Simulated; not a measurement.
All by the program, PBE, independent particles, with spin-orbit coupling, without spin polarisation; meshes and broadenings differ.

**Question.** Order these by electronic dielectric constant ε∞ (mean of the axes), highest first.
A. ZnGeP2 (I-42d), 20.0 Å³ an atom
B. GaN (F-43m), 11.4 Å³ an atom
C. BaZnPF (P4/nmm), 20.4 Å³ an atom
D. GaP (F-43m), 20.2 Å³ an atom

**Answer.** A (12.24), D (10.89), C (8.20), B (6.09).

For reference: GaP, least direct gap 1.80 eV, ε∞ = 10.89 along the first axis, strongest peak along the first axis at 4.48 eV; ZnGeP2, least direct gap 1.47 eV, ε∞ = 12.12 along the first axis, strongest peak along the first axis at 4.42 eV; BaZnPF, least direct gap 0.41 eV, ε∞ = 8.85 along the first axis, strongest peak along the first axis at 3.27 eV; GaN, least direct gap 1.71 eV, ε∞ = 6.09 along the first axis, strongest peak along the first axis at 9.02 eV.

Wall times in the study that this comes from, which may hold more runs than are used here (cutoff 420 eV), on shared hosts:

| run | level | formula | atoms | k-mesh | dense mesh | hardware | wall time |
| --- | --- | --- | --- | --- | --- | --- | --- |
| SCF and optical response | PBE, spin-orbit | GaP | 2 | 7×7×7 | 10×10×10 | 2 threads of Intel Xeon Platinum 8488C (Sapphire Rapids) | 44 s |
| SCF and bands | PBE | ZnGeP2 | 8 | 6×6×6 | – | 4 threads of Arm Neoverse V1 | 15 s |
| SCF and optical response | PBE, spin-orbit | ZnGeP2 | 8 | 6×6×6 | 6×6×6 | 4 threads of Arm Neoverse V1 | 18 min |
| SCF and bands | PBE | BaZnPF | 8 | 6×6×3 | – | 4 threads of AMD EPYC 9R14 (Zen 4) | 10 s |
| SCF and optical response | PBE, spin-orbit | BaZnPF | 8 | 6×6×3 | 6×6×4 | 4 threads of AMD EPYC 9R14 (Zen 4) | 11 min |
| SCF and bands | PBE | GaN | 2 | 9×9×9 | – | 4 threads of Intel Xeon Platinum 8488C (Sapphire Rapids) | 0.57 s |
| SCF and optical response | PBE, spin-orbit | GaN | 2 | 9×9×9 | 10×10×10 | 4 threads of Intel Xeon Platinum 8488C (Sapphire Rapids) | 13 s |
